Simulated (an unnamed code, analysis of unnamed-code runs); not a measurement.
# Au_Si in Si (Fd-3m), charge +1, part 2 of 2

One charge state (+1) of a substitutional impurity in Si (Fd-3m), run in a cell of 64 host atoms with 1 Si taken out and 1 Au put in.

unnamed code; plane-wave PAW DFT, PBE; relaxation and single points of a defect supercell at fixed charge in a uniform background.

So far: The structure; Geometry, PBE.

## (3) Levels and charges at this geometry

Level of this step: plane-wave PAW DFT, PBE; single point of a charged defect supercell on the structure relaxed with PBE (unnamed code).

The relaxed structure is kept and the sampling changed to a 2×2×2 shifted mesh. This run also reports how far each state near the gap is spread, and the spin density at the nuclei.

The sampling is now a 2×2×2 shifted mesh.

Contents of qp1_M2.point/input.yaml:

```yaml
crystal:
  checkpoint: "../qp1_M2.relax_smeared.run"
  host: checkpoint
total_charge: 1
basis:
  ecutwfc: 420
  xc_grid: 2
hamiltonian:
  xc: pbe
kpoints:
  mp_grid: { grid: [2, 2, 2], shift: [0.5, 0.5, 0.5] }
magnetization:
  spin_polarized: true
  initial_magnetization: 2
  spin_locking: { lock_magnetization: hard }
scf:
  occupations: { method: fermi_dirac, width: 0.01 }
  max_iter: 80
output:
  forces: true
  eigenvalues: true
  charged_corrections:
    epsilon: 12.98
    static_epsilon: 12.98
    defect_position: [0.5, 0.5, 0.5]
  eigenstates: { localisation: true }
  populations: true
  efg: {}
checkpoint:
  read: "../qp1_M2.relax_smeared.run"
  write: "../qp1_M2.point.run"
  compress: false
  write_wavefunctions: false
  write_every: 100000
```

Command:

```
> dft run input.yaml --threads 4 --pin off --max-ram 8478MiB --backend cpu --events-out ev --progress --plain --runs-dir out
```

Numbers of over 12 decimals in the logs are rounded to 6 here.

The log of the run:

```text
[...]
crystal.checkpoint: the structure is that of <dir>, a `relax` run, at its step 9: its result, under pbe at a charge of 1 e; 64 atoms read, 0 with a starting moment; crystal.structure_sha256 for this input is
Au: output.efg is read without spin–orbit coupling, which moves field gradients at and beside such atoms by some per cent and up to a factor of two; PAW files take it under magnetization.noncollinear and magnetization.spin_orbit
[...]
Crystal: 64 atoms, lattice volume = 1309.210 Å³
Basis set: ecut = 420 eV, 25677 PW (Γ), exchange–correlation on 150×150×150 points (8 copies of the dense FFT grid, shifted against one another)
Bands: 200, of which v1, the nominal top of the filled ones, is band 135 counted from 1 (134 counted from 0)
Symmetry: 1 space group operations
[...]
k-points: 4 of 8 (time reversal used)
[...]
Stability of the state it starts from, as read at its close in the collinear treatment: not read negative (Ritz values of 1 − χ₀K, real part plus size of imaginary part, from 0.73 to 1.2, by its mixing steps under no symmetry); [...]
Starting moments: Σ|m| = 2 μB on 64 of 64 sites; this step starts from the density that it was given
[...]
iter 1 solved again at ethr=9.77e-5 eV; its pass at ethr=3.10e-3 eV (dr2=2.64e-1 eV) is discarded
SCF iter   1: F=—  HF=-53209.992864 eV  |F-HF|=—  |Δ(HF+E_count)|=         —  Δρ=1.42e-3 (↑1.40e-3 ↓1.42e-3)  dr2=2.46e-1  dr2_m=3.31e-3  M=2.000 μB ∫|m|=2.071 μB  β_m=0.30  ethr=9.77e-5  ⟨swp⟩=12.1  Hψ=11889  notcnv=0  defer=6
[...]
spin=Collinear: Resta preconditioning applied to the charge; magnetization (m = ρ↑ − ρ↓) channel mixes plain (no charge-response kernel on spin).
SCF iter   2: F=—  HF=-53209.970356 eV  |F-HF|=—  |Δ(HF+E_count)|=   2.25e-2  Δρ=1.07e-3 (↑1.07e-3 ↓1.02e-3)  dr2=9.25e-2  dr2_m=1.81e-3  M=2.000 μB ∫|m|=2.067 μB  β_m=0.58  ethr=9.11e-5  ⟨swp⟩=1.4  Hψ=1843  notcnv=0  defer=15
[...]
SCF iter   9: F=-53209.959536 eV  HF=-53209.959536 eV  |F-HF|=3.71e-10  |Δ(HF+E_count)|=   1.62e-8  Δρ=9.53e-8 (↑9.12e-8 ↓9.53e-8)  dr2=7.75e-10  dr2_m=1.20e-11  M=2.000 μB ∫|m|=2.064 μB  ethr=3.36e-12  ⟨swp⟩=3.0  Hψ=3452  notcnv=0
SCF 1 converged in 9 iterations: F = -53209.959536 eV  dr2 = 7.75e-10
[...]
SCF converged after 9 iterations
[...]
Magnetization: 2.0000 μB (136.0000 up, 134.0000 down)
Absolute magnetization: 2.0671 μB (∫|ρ↑−ρ↓|, with the PAW one-centre terms)
[...]
Per-site moments (μB) at R_I (Å): [(0.00157692, 0.977258), (0.000536595, 0.974727), (0.000674997, 0.974730), [... 61 left out ...]
Free energy (F): -53209.959536 eV
[...]
Internal energy: -53209.959243 eV  (E = F + TS)
E sigma→0 (E₀):  -53209.959389 eV
Entropy (-TS):   -0.000293 eV (-0.005 meV/atom)
Fermi energy:    6.164177 (↑ 6.393656, ↓ 5.860660) eV
[...]
--- Forces (eV/Å), atoms counted from 1 ---
  atom   1  Si    -0.00031618     0.00106203    -0.00019034
  atom   2  Si    -0.00629032     0.01190077     0.01335318
  [... 9 atoms left out ...]
  atom  12  Si    -0.02358506     0.00784666    -0.02656391
  [... 3 atoms left out ...]
  atom  16  Si    -0.13941242     0.01214765    -0.01381108
  [... 2 atoms left out ...]
  atom  19  Si    -0.02279497    -0.02534933     0.00805149
  [... 3 atoms left out ...]
  atom  23  Si    -0.14079186    -0.01387807     0.01253150
  [... 3 atoms left out ...]
  atom  27  Si    -0.02338985     0.02719968    -0.00818485
  atom  28  Si    -0.02350086    -0.00743905     0.02780224
  [... 9 atoms left out ...]
  atom  38  Si     0.14091635     0.01218126     0.01403254
  [... 12 atoms left out ...]
  atom  51  Si     0.02238938     0.02772565     0.00705946
  [... 5 atoms left out ...]
  atom  57  Au    -0.00074454     0.00105999     0.00041054
  [... 3 atoms left out ...]
  atom  61  Si     0.14139256    -0.01518888    -0.01419340
  [... 3 atoms left out ...]
  max |Σ_I F_I| component: 3.04e-6 eV/Å
--- PAW observables at the nuclei: V_zz in 10²¹ V/m², potentials from the cell's mean, atoms counted from 1 ---
  [... 22 lines on atoms farther from the defect left out ...]
  atom  12  Si V_zz =    +0.961183   η = 0.1694   by run symmetry: allowed
            electrostatic potential = -1358.299935 V   contact ρ = 12811.227257 e/Å³   contact ρ_s (e/Å³): all electrons +0.117373, valence +0.117360
  [... 6 lines on atoms farther from the defect left out ...]
  atom  16  Si V_zz =    +3.028573   η = 0.3419   by run symmetry: allowed
[...]
atom  19  Si V_zz =    +0.963660   η = 0.1708   by run symmetry: allowed
[...]
atom  23  Si V_zz =    +3.035492   η = 0.3423   by run symmetry: allowed
[...]
atom  27  Si V_zz =    +0.957912   η = 0.1693   by run symmetry: allowed
[...]
atom  28  Si V_zz =    +0.958929   η = 0.1679   by run symmetry: allowed
[...]
atom  38  Si V_zz =    +3.024512   η = 0.3429   by run symmetry: allowed
[...]
atom  51  Si V_zz =    +0.957296   η = 0.1674   by run symmetry: allowed
[...]
atom  57  Au V_zz =   +19.115651   η = 0.0022   by run symmetry: allowed
[...]
atom  61  Si V_zz =    +3.038640   η = 0.3432   by run symmetry: allowed
[...]
--- Charged-cell corrections in eV (Makov–Payne, q = +1.000 e, ε = 12.980) ---
[...]
E_corr1          = +0.143863  (monopole, q²α_M/2εL)
[...]
--- Band table (eV; the first three rows and the last of 8) ---
[...]
[... further k-points left out ...]
--- Löwdin populations: 64 sites ---
  site symbol       q [e]    m [muB]
     0     Si      3.9499     0.0030
     1     Si      3.9482    -0.0002
  [... 9 atoms left out ...]
    11     Si      3.9509     0.0164
  [... 3 atoms left out ...]
    15     Si      4.0472     0.2573
  [... 2 atoms left out ...]
    18     Si      3.9509     0.0164
  [... 3 atoms left out ...]
    22     Si      4.0468     0.2566
  [... 3 atoms left out ...]
    26     Si      3.9509     0.0165
    27     Si      3.9509     0.0165
  [... 9 atoms left out ...]
    37     Si      4.0473     0.2574
  [... 12 atoms left out ...]
    50     Si      3.9509     0.0165
  [... 5 atoms left out ...]
    56     Au     18.3757     0.1060
  [... 3 atoms left out ...]
    60     Si      4.0468     0.2565
  [... 3 atoms left out ...]
  spilling = 0.009315 (of n_electrons = 270.000000)
```

Elapsed: 3.4 min, on 4 threads of Arm Neoverse V2, shared host; peak memory 5.2 GiB; 13 min of CPU time.

The column dr2 measures how far the density is from self-consistency, as an energy; F and HF (Harris–Foulkes) agree once it is small.

Under PBE at a 2×2×2 shifted mesh the largest force component on this structure is 0.14 eV/Å, so it isn't at rest in these settings.

States next to the filling edge at the first k-point, on the run's own zero (eigenstates.tsv). The participation number counts the atoms that a state is spread over, of 64; bands count from 0.

| spin | band | energy (eV) | occupation | participation | largest share on | share |
| --- | --- | --- | --- | --- | --- | --- |
| down | 128 | 5.018 | 1.00 | 48.2 | Si3 | 0.03 |
| down | 129 | 5.261 | 1.00 | 41.9 | Si1 | 0.06 |
| down | 130 | 5.268 | 1.00 | 42.9 | Si1 | 0.06 |
| down | 131 | 5.401 | 1.00 | 55.0 | Si9 | 0.02 |
| down | 132 | 5.711 | 1.00 | 53.5 | Si6 | 0.03 |
| down | 133 | 5.721 | 1.00 | 53.0 | Si7 | 0.03 |
| down | 134 | 5.997 | 0.00 | 10.9 | Si61 | 0.21 |
| down | 135 | 6.540 | 0.00 | 14.4 | Au57 | 0.15 |
| down | 136 | 6.639 | 0.00 | 14.3 | Si38 | 0.16 |
| down | 137 | 7.170 | 0.00 | 61.7 | Si5 | 0.02 |
| down | 138 | 7.188 | 0.00 | 61.7 | Si62 | 0.02 |
| up | 130 | 5.237 | 1.00 | 42.4 | Si1 | 0.06 |
| up | 131 | 5.386 | 1.00 | 55.0 | Si9 | 0.02 |
| up | 132 | 5.664 | 1.00 | 47.9 | Si38 | 0.05 |
| up | 133 | 5.678 | 1.00 | 51.1 | Si7 | 0.03 |
| up | 134 | 5.771 | 1.00 | 13.4 | Si61 | 0.19 |
| up | 135 | 6.332 | 1.00 | 17.8 | Au57 | 0.13 |
| up | 136 | 6.455 | 0.00 | 16.3 | Au57 | 0.15 |
| up | 137 | 7.149 | 0.00 | 62.0 | Si5 | 0.02 |
| up | 138 | 7.169 | 0.00 | 61.8 | Si62 | 0.02 |
| up | 139 | 7.185 | 0.00 | 61.5 | Si26 | 0.02 |
| up | 140 | 7.578 | 0.00 | 61.8 | Si6 | 0.02 |

Under PBE at the first k-point of a 2×2×2 shifted mesh, the highest filled state is spin up, spread over 18 of 64 atoms, and the lowest empty one, 0.34 eV below it, is spin down, spread over 11 of 64 atoms.

Löwdin populations of the atoms near the centre, and their excess over far atoms of the same element, which can also hold differences between inequivalent host sites (the log counts sites from 0):

| atom | distance from the centre (Å) | electrons | excess |
| --- | --- | --- | --- |
| Au57 | 0.01 | 18.376 | - |
| Si23 | 2.44 | 4.047 | 0.100 |
| Si16 | 2.44 | 4.047 | 0.100 |
| Si38 | 2.45 | 4.047 | 0.100 |
| Si61 | 2.45 | 4.047 | 0.100 |
| Si19 | 3.85 | 3.951 | 0.004 |
| Si28 | 3.85 | 3.951 | 0.004 |
| Si12 | 3.85 | 3.951 | 0.004 |

The largest moments in the atoms' spheres: Au57 0.12, Si38 0.08, Si16 0.08, Si23 0.08, Si61 0.08, Si33 0.03 μB.

Contact couplings A = (2/3) μ0 ge μB gN μN ρs / (2S h), for each element's most abundant magnetic isotope:

| atom | isotope | distance from the centre (Å) | contact spin density (e/Å³) | A (MHz) |
| --- | --- | --- | --- | --- |
| Si23 | 29Si | 2.44 | 0.470 | -30.9 |
| Si16 | 29Si | 2.44 | 0.470 | -30.9 |
| Si38 | 29Si | 2.45 | 0.470 | -30.9 |
| Si61 | 29Si | 2.45 | 0.468 | -30.8 |
| Au57 | 197Au | 0.01 | -3.88 | -22.4 |
| Si9 | 29Si | 7.73 | 0.249 | -16.4 |
| Si17 | 29Si | 7.73 | 0.249 | -16.4 |
| Si33 | 29Si | 7.73 | 0.241 | -15.9 |
| Si40 | 29Si | 5.96 | 0.182 | -12.0 |
| Si14 | 29Si | 5.96 | 0.182 | -12.0 |

From the caveats of place-levels on the PBE run of this state at a 2×2×2 shifted mesh, each cut to its opening words:

- charge +1 (2 μB): how wide its charge is, is not read beside other atoms or cores, and a band state would take no correction
- charge +1 (2 μB): its moments are held at its close (magnetization.spin_locking), by a field of 0.168 eV a Bohr magneton, and its energy and levels are of the state that this [...]

## (4) Outcome

```
charge                                                                 : +1
total moment                                                           : 2.00 μB, locked in the input
energy over the lowest state of this charge, uncorrected               : 0.34 eV
energy gained in the first finished relaxation of this state as set up : 1.06 eV, from the randomly displaced start
largest displacement from the ideal sites                              : 0.10 Å
neighbours of Au57                                                     : Si 2.44, Si 2.44, Si 2.44, Si 2.44, Si 3.85, Si 3.85, Si 3.85, Si 3.85, Si 3.85, Si 3.85, Si 3.85, Si 3.85 Å
correction by place-levels, image charge and alignment (PBE)           : 0.24 eV
move of Au57 off its site                                              : 0.00 Å
highest filled state at the first k-point                              : spin up, spread over 18 of 64 atoms
lowest empty state at the first k-point                                : 0.34 eV below it, spin down, spread over 11 of 64 atoms
largest contact hyperfine coupling                                     : -31 MHz (29Si, Si23)
```

**Reading.** At charge +1 the cell relaxes by 1.06 eV from its start (a figure that depends in part on that start) in its first finished relaxation; after the last one (PBE) atoms stand up to 0.10 Å from the ideal sites; at the first k-point the highest filled state is spread over 18 of 64 atoms and the lowest empty one lies 0.34 eV below it. place-levels (PBE) holds charge +1 at 0 μB (lowest) and 2 μB (0.35 eV over the lowest), and puts (+1/0) at 0.17 eV above the valence top, with a gap of 0.61 eV. Another run of this charge, with another spin or start, lies 0.34 eV lower under PBE at a 2×2×2 shifted mesh, so this is not the ground state. The energy fell by 1.059 eV from the randomly displaced start; against the sites as typed, Si61 ends farthest off, by 0.10 Å, once the mean shift is taken out. Limits: PBE makes the gap too small and tends to spread out bound carriers; spin–orbit coupling, which can matter with heavy atoms, is left out; force components of up to 0.14 eV/Å remain in a run at the final settings.

[Logs are printed without paths, hosts, clocks, repeated set-up lines and the standing remarks that a program may print on its own settings, such as how far it seeks lower states.]

[Hosts, paths, dates, database ids (printed as entryN), source tags and the programs' standing remarks are cut or masked in the printed files.]

[A defect's name tells the site on which it was built; relaxed atoms can leave that site.]

[For some hosts the program warned that the k-mesh of the response run may be too coarse for force constants and the static dielectric constant; such warnings are not shown here.]
